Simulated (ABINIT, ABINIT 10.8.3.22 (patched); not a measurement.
# A GW run on CsI (Pm-3m) in ABINIT, with inputs changed

What do changed inputs do to GW on CsI (Pm-3m)?

Calculated with ABINIT 10.8.3.22 (patched build); PBEsol and many-body steps on it, plane waves.

## 1. The structure

The structure is cubic, space group Pm-3m (No. 221). Conventional cell: a = 4.567 Å, b = 4.567 Å, c = 4.567 Å, α = 90.00°, β = 90.00°, γ = 90.00°. Nearest to Cs lie 8 I at 3.95 Å. Nearest to I lie 8 Cs at 3.95 Å. Farther neighbours and most contacts between anions are not listed.

The cell and positions come from the Crystallography Open Database and are kept as given unless a step says otherwise. Spin-orbit coupling is left out unless a step names it.

## 2. Screening, 2×2×2 mesh, 79 bands, screening to 122.5 eV

This step: ABINIT 10.8.3.22 (patched build); RPA screening on PBEsol, plane waves, norm-conserving pseudopotentials.

The RPA dielectric matrix is built and inverted for each q.

The input, run.abi:

```
acell 3*1.0 Angstrom
rprim 
  4.566700000000 0.000000000000 0.000000000000
  0.000000000000 4.566700000000 0.000000000000
  0.000000000000 0.000000000000 4.566700000000
ntypat 2
znucl 55 53
natom 2
typat 1 2
xred 
  0.000000000000 0.000000000000 0.000000000000
  0.500000000000 0.500000000000 0.500000000000
pp_dirpath "pseudos"
pseudos "Cs.upf, I.upf"
ecut 31
ngkpt 2 2 2
nshiftk 1
shiftk 0 0 0
kptopt 1
chksymbreak 0
istwfk *1
occopt 1
irdwfk 1
optdriver 3
nband 79
ecuteps 4.5
inclvkb 2
awtr 1
symchi 1
indata_prefix "in"
outdata_prefix "out"
tmpdata_prefix "tmp"
```

The run is started by

```
> abinit run.abi > log
```

The program printed:

```text
.Version 10.8.3.22 of ABINIT. v10.8.2 released Aug 2026.

 Symmetries : space group Pm -3 m (#221); Bravais cP (primitive cubic)
[... echo of the input left out ...]
== DATASET  1 ==================================================================
-   mpi_nproc: 1, omp_nthreads: -1 (-1 if OMP is not activated)

--- !DatasetInfo
iteration_state: {dtset: 1, }
dimensions: {natom: 2, nkpt: 4, mband: 79, nsppol: 1, nspinor: 1, nspden: 1, mpw: 5400, }
cutoff_energies: {ecut:  31.0, pawecutdg:  -1.0, }
electrons: {nelect:   1.60000000E+01, charge:   0.00000000E+00, occopt:   1.00000000E+00, tsmear:   1.00000000E-02, }

 SCREENING: Calculation of the susceptibility and dielectric matrices

 Based on a program developped by R.W. Godby, V. Olevano, G. Onida, and L. Reining.
 Incorporated in ABINIT by V. Olevano, G.-M. Rignanese, and M. Torrent.
.Using double precision arithmetic ; gwpc =  8

[... cell and pseudopotentials left out ...]
--------------------------------------------------------------------------------

 ==== K-mesh for the wavefunctions ====
 Number of points in the irreducible wedge :     4
[... list of points left out ...]
 Together with 48 symmetry operations and time-reversal symmetry
 yields     8 points in the full Brillouin Zone.

 ==== Q-mesh for the screening function ====
 Number of points in the irreducible wedge :     4
[... list of points left out ...]
 Together with 48 symmetry operations and time-reversal symmetry
 yields     8 points in the full Brillouin Zone.

 setmesh: FFT mesh size selected  =    30x   30x   30
          total number of points  =        27000

 vcoul_init : cutoff-mode = AUXILIARY_FUNCTION
 q-points for optical limit:   1
     1)      0.000010    0.000020    0.000030

- screening: taking advantage of time-reversal symmetry
- Maximum band index for partially occupied states nbvw = 8
- Remaining bands to be divided among processors   nbcw = 71
- Number of bands treated by each node ~71

 Number of electrons calculated from density =   16.0000; Expected =   16.0000
 average of density, n =  0.024895
 r_s =    2.1245
 omega_plasma =   15.2200 [eV]

 calculating chi0 at frequencies [eV] :
  1    0.000000E+00    0.000000E+00
  2    0.000000E+00    1.521996E+01

--------------------------------------------------------------------------------
  q-point number  1        q = ( 0.000000, 0.000000, 0.000000) [r.l.u.]
--------------------------------------------------------------------------------
[... chi0 elements left out ...]
 For q-point:  0.000010 0.000020 0.000030
  dielectric constant =   4.0182
  dielectric constant without local fields =   4.8207

  Average fulfillment of the sum rule on Im[epsilon] for q-point    1 :     80.49  [%]
[... wings left out ...]
  q-point number  2        q = ( 0.500000, 0.000000, 0.000000) [r.l.u.]
--------------------------------------------------------------------------------
[... chi0 elements left out ...]
  Average fulfillment of the sum rule on Im[epsilon] for q-point    2 :     91.25  [%]

 [... 2 further q-points ...]
```

The job ended after 22 s (1 MPI rank of Arm Neoverse N1, shared host; peak memory 0.25 GiB).

Numbers from this step:

* ε∞ with local fields, on this mesh, along the program's q direction: 4.018
* the same without local fields: 4.821
* plasma frequency: 15.22 eV
* plane waves in the screening matrix: 257

Local fields lower ε∞ by 17 %. On a Γ-centred mesh this coarse the value itself is usually too large, while a short band sum pulls it down.

## 3. Base

The self-energy is evaluated for the states that the input lists, and the levels follow from it, in one-shot runs by the linearised quasiparticle equation.

This step: G0W0 on PBEsol, plane waves, norm-conserving pseudopotentials.

Changes to run.abi since step 2:

```diff
@@ -23,8 +23,17 @@
 irdwfk 1
-optdriver 3
+optdriver 4
 nband 79
+gwcalctyp 0
+ecutsigx 31
+symsigma 1
+nkptgw 2
+kptgw 
+  0.5000000000 0.5000000000 0.0000000000
+  0.0000000000 0.0000000000 0.0000000000
+bdgw 
+  6 10
+  6 11
 ecuteps 4.5
-inclvkb 2
-awtr 1
-symchi 1
+irdscr 1
+ppmodel 1
 indata_prefix "in"
```

The run is started by

```
> abinit run.abi > log
```

The program printed:

```text
.Version 10.8.3.22 of ABINIT. v10.8.2 released Aug 2026.

 Symmetries : space group Pm -3 m (#221); Bravais cP (primitive cubic)
[... echo of the input left out ...]
== DATASET  1 ==================================================================
-   mpi_nproc: 1, omp_nthreads: -1 (-1 if OMP is not activated)

--- !DatasetInfo
iteration_state: {dtset: 1, }
dimensions: {natom: 2, nkpt: 4, mband: 79, nsppol: 1, nspinor: 1, nspden: 1, mpw: 5400, }
cutoff_energies: {ecut:  31.0, pawecutdg:  -1.0, }
electrons: {nelect:   1.60000000E+01, charge:   0.00000000E+00, occopt:   1.00000000E+00, tsmear:   1.00000000E-02, }

 SIGMA: Calculation of the GW corrections

 Based on a program developped by R.W. Godby, V. Olevano, G. Onida, and L. Reining.
 Incorporated in ABINIT by V. Olevano, G.-M. Rignanese, and M. Torrent.
.Using double precision arithmetic ; gwpc =  8

[... cell and pseudopotentials left out ...]
--------------------------------------------------------------------------------

 ==== K-mesh for the wavefunctions ====
 Number of points in the irreducible wedge :     4
[... list of points left out ...]
 Together with 48 symmetry operations and time-reversal symmetry
 yields     8 points in the full Brillouin Zone.

 ==== Q-mesh for screening function ====
 Number of points in the irreducible wedge :     4
[... list of points left out ...]
 Together with 48 symmetry operations and time-reversal symmetry
 yields     8 points in the full Brillouin Zone.

 vcoul_init : cutoff-mode = AUXILIARY_FUNCTION
 q-points for optical limit:   1
     1)      0.000010    0.000020    0.000030
 setmesh: FFT mesh size selected  =    45x   45x   45
          total number of points  =        91125

 Number of electrons calculated from density =   16.0000; Expected =   16.0000
 average of density, n =  0.024895
 r_s =    2.1245
 omega_plasma =   15.2200 [eV]

 === KS Band Gaps ===
  >>>> For spin  1
   Minimum direct gap =   3.7975 [eV], located at k-point      :   0.0000  0.0000  0.0000
   Fundamental gap    =   3.7097 [eV], Top of valence bands at :   0.5000  0.5000  0.0000
                                       Bottom of conduction at :   0.0000  0.0000  0.0000
 SIGMA fundamental parameters:
 PLASMON POLE MODEL  1
 number of plane-waves for SigmaX                 5257
 number of plane-waves for SigmaC and W            257
 number of plane-waves for wavefunctions          5257
 number of bands                                    79
 number of independent spin polarizations            1
 number of spinorial components                      1
 number of k-points in IBZ                           4
 number of q-points in IBZ                           4
 number of symmetry operations                      48
 number of k-points in BZ                            8
 number of q-points in BZ                            8
 number of frequencies for dSigma/dE                 9
 frequency step for dSigma/dE [eV]                0.25
 number of omega for Sigma on real axis              0
 max omega for Sigma on real axis  [eV]           0.00
 zcut for avoiding poles [eV]                     0.10

 EPSILON^-1 parameters (SCR file):
 dimension of the eps^-1 matrix on file            257
 dimension of the eps^-1 matrix used               257
 number of plane-waves for wavefunctions          5257
 number of bands                                    79
 number of q-points in IBZ                           4
 number of frequencies                               2
 number of real frequencies                          1
 number of imag frequencies                          1

 matrix elements of self-energy operator (all in [eV])

 Perturbative Calculation

--- !SelfEnergy_ee
iteration_state: {dtset: 1, }
kpoint     : [   0.500,    0.500,    0.000, ]
spin       : 1
KS_gap     :    4.142
QP_gap     :    5.777
Delta_QP_KS:    1.635
data: !SigmaeeData |
     Band     E0 <VxcDFT>   SigX SigC(E0)      Z dSigC/dE  Sig(E)    E-E0       E
        6   0.460 -10.635 -13.706   1.872   0.799  -0.251 -11.593  -0.959  -0.499
        7   0.460 -10.635 -13.706   1.872   0.799  -0.251 -11.593  -0.959  -0.499
        8   1.330 -11.101 -14.125   1.920   0.801  -0.248 -11.986  -0.885   0.445
        9   5.471  -6.991  -3.003  -3.090   0.835  -0.197  -6.241   0.750   6.221
       10   6.156  -7.576  -3.386  -3.095   0.834  -0.199  -6.663   0.913   7.069

--- !SelfEnergy_ee
iteration_state: {dtset: 1, }
kpoint     : [   0.000,    0.000,    0.000, ]
spin       : 1
KS_gap     :    3.798
QP_gap     :    5.488
Delta_QP_KS:    1.691
data: !SigmaeeData |
     Band     E0 <VxcDFT>   SigX SigC(E0)      Z dSigC/dE  Sig(E)    E-E0       E
        6   1.242 -11.089 -14.096   1.897   0.801  -0.248 -11.979  -0.890   0.352
        7   1.242 -11.089 -14.096   1.897   0.801  -0.248 -11.979  -0.890   0.352
        8   1.242 -11.089 -14.096   1.897   0.801  -0.248 -11.979  -0.890   0.352
        9   5.039  -7.032  -2.901  -3.175   0.838  -0.194  -6.231   0.801   5.840
       10   5.427  -7.014  -3.031  -3.061   0.834  -0.199  -6.245   0.769   6.196
       11   5.427  -7.014  -3.031  -3.061   0.834  -0.199  -6.245   0.769   6.196

== END DATASET(S) ==============================================================
================================================================================

 -outvars: echo values of variables after computation  --------
           etotal      0.0000000000E+00
            nband          79
             nkpt           4
          spgroup         221
 [... the other variables as echoed above ...]

 Calculation completed.
```

Run time: 28 s. Hardware: 1 MPI rank; peak memory 0.26 GiB.

This step gave:

- G0W0 gap on the points computed: 5.395 eV
- starting gap on the mesh: 3.710 eV
- k of the valence top: 0.5, 0.5, 0
- k of the conduction bottom: 0, 0, 0
- Z at the valence top: 0.801
- Z at the conduction bottom: 0.838
- least direct G0W0 gap on the computed points: 5.488 eV

The gap on the mesh goes from 3.71 eV to 5.39 eV, a correction of +1.69 eV.

## 4. Coulomb singularity

Changes to run.abi since step 3:

```diff
@@ -38,2 +38,3 @@
 ppmodel 1
+gw_icutcoul 3
 indata_prefix "in"
```

The run is started by

```
> abinit run.abi > log
```

The program printed:

```text
.Version 10.8.3.22 of ABINIT. v10.8.2 released Aug 2026.

 Symmetries : space group Pm -3 m (#221); Bravais cP (primitive cubic)
[... echo of the input left out ...]
== DATASET  1 ==================================================================
-   mpi_nproc: 1, omp_nthreads: -1 (-1 if OMP is not activated)

--- !DatasetInfo
iteration_state: {dtset: 1, }
dimensions: {natom: 2, nkpt: 4, mband: 79, nsppol: 1, nspinor: 1, nspden: 1, mpw: 5400, }
cutoff_energies: {ecut:  31.0, pawecutdg:  -1.0, }
electrons: {nelect:   1.60000000E+01, charge:   0.00000000E+00, occopt:   1.00000000E+00, tsmear:   1.00000000E-02, }

 SIGMA: Calculation of the GW corrections

 Based on a program developped by R.W. Godby, V. Olevano, G. Onida, and L. Reining.
 Incorporated in ABINIT by V. Olevano, G.-M. Rignanese, and M. Torrent.
.Using double precision arithmetic ; gwpc =  8

[... cell and pseudopotentials left out ...]
--------------------------------------------------------------------------------

 ==== K-mesh for the wavefunctions ====
 Number of points in the irreducible wedge :     4
[... list of points left out ...]
 Together with 48 symmetry operations and time-reversal symmetry
 yields     8 points in the full Brillouin Zone.

 ==== Q-mesh for screening function ====
 Number of points in the irreducible wedge :     4
[... list of points left out ...]
 Together with 48 symmetry operations and time-reversal symmetry
 yields     8 points in the full Brillouin Zone.

 vcoul_init : cutoff-mode = CRYSTAL
 q-points for optical limit:   1
     1)      0.000010    0.000020    0.000030
 setmesh: FFT mesh size selected  =    45x   45x   45
          total number of points  =        91125

 Number of electrons calculated from density =   16.0000; Expected =   16.0000
[...]
number of omega for Sigma on real axis              0
 max omega for Sigma on real axis  [eV]           0.00
 zcut for avoiding poles [eV]                     0.10

 EPSILON^-1 parameters (SCR file):
 dimension of the eps^-1 matrix on file            257
 dimension of the eps^-1 matrix used               257
 number of plane-waves for wavefunctions          5257
 number of bands                                    79
 number of q-points in IBZ                           4
 number of frequencies                               2
 number of real frequencies                          1
 number of imag frequencies                          1

 matrix elements of self-energy operator (all in [eV])

 Perturbative Calculation

--- !SelfEnergy_ee
iteration_state: {dtset: 1, }
kpoint     : [   0.500,    0.500,    0.000, ]
spin       : 1
KS_gap     :    4.142
QP_gap     :    5.732
Delta_QP_KS:    1.590
data: !SigmaeeData |
     Band     E0 <VxcDFT>   SigX SigC(E0)      Z dSigC/dE  Sig(E)    E-E0       E
        6   0.460 -10.635 -13.416   1.763   0.804  -0.244 -11.453  -0.819  -0.358
        7   0.460 -10.635 -13.416   1.763   0.804  -0.244 -11.453  -0.819  -0.358
        8   1.330 -11.101 -13.835   1.811   0.806  -0.241 -11.845  -0.744   0.586
[...]
--- !SelfEnergy_ee
iteration_state: {dtset: 1, }
kpoint     : [   0.000,    0.000,    0.000, ]
spin       : 1
KS_gap     :    3.798
QP_gap     :    5.444
Delta_QP_KS:    1.646
data: !SigmaeeData |
     Band     E0 <VxcDFT>   SigX SigC(E0)      Z dSigC/dE  Sig(E)    E-E0       E
[...]
10   5.427  -7.014  -3.031  -2.952   0.839  -0.192  -6.149   0.865   6.292
       11   5.427  -7.014  -3.031  -2.952   0.839  -0.192  -6.149   0.865   6.292

== END DATASET(S) ==============================================================
================================================================================

 -outvars: echo values of variables after computation  --------
           etotal      0.0000000000E+00
            nband          79
             nkpt           4
          spgroup         221
 [... the other variables as echoed above ...]

 Calculation completed.
```

It took 28 s on 1 MPI rank; peak memory 0.26 GiB.

Numbers from this step:

- G0W0 gap on the points computed: 5.351 eV
- starting gap on the mesh: 3.710 eV
- k of the valence top: 0.5, 0.5, 0
- k of the conduction bottom: 0, 0, 0
- Z at the valence top: 0.806
- Z at the conduction bottom: 0.843
- least direct G0W0 gap on the computed points: 5.444 eV

Against G0W0 in ABINIT (2×2×2 mesh, 79 bands, screening to 122.5 eV, Godby-Needs plasmon pole), the gap moves by −0.044 eV.

## 5. Side by side

Times are wall times on 1 MPI rank of Arm Neoverse N1, shared host, good to a factor of about two. A run's time includes the screening step that it read.

```
                run   mesh  bands  screening cutoff (eV)  DFT gap (eV)  gap on the mesh (eV)  direct (eV)  ε∞ used  time
               base  2×2×2     79                  122.5         3.710                 5.395        5.488     4.02  50 s
Coulomb singularity  2×2×2     79                  122.5         3.710                 5.351        5.444     4.02  50 s
```

## 6. Summary of results

```
base                : 5.395 eV
Coulomb singularity : 5.351 eV
known limits        : not at the basis limit; no spin-orbit coupling; coarse k mesh
```

In words: Coulomb singularity: −0.044 eV against base (keys changed: gw_icutcoul). Bands and cutoff are finite, so the gap is not at the basis limit. The miss can reach some tenths of an eV and take either sign; the mesh is an error of its own. In the G0W0 runs levels were corrected at 2 k points alone, so a gap called «on the mesh» is the least over those, and an edge elsewhere would be missed. The 2×2×2 mesh is coarse for this cell, which bears on the long-range parts of exchange and screening. The many-body steps are scalar-relativistic: spin-orbit coupling is not in them.

[Paths, hosts, dates, memory and timing lines, banners, echoed tables and standing remarks are left out of the program output.]

[Logs are printed without paths, hosts, clocks, repeated set-up lines and the standing remarks that a program may print on its own settings, such as how far it seeks lower states.]

[Runs of the session that timed out or met a known fault of the program may be left out.]

[Hosts, paths, dates, database ids (printed as entryN), source tags and the programs' standing remarks are cut or masked in the printed files.]

[G0W0 gaps are taken among the corrected bands and points alone; a level outside them can change the order at an edge.]

[Where the unnamed code stands beside ABINIT at settings called matched, ABINIT's density can come from a denser mesh and the files from another edition; pairs whose starting gaps differed by over 0.03 eV were left out, so agreement reads better than it is.]
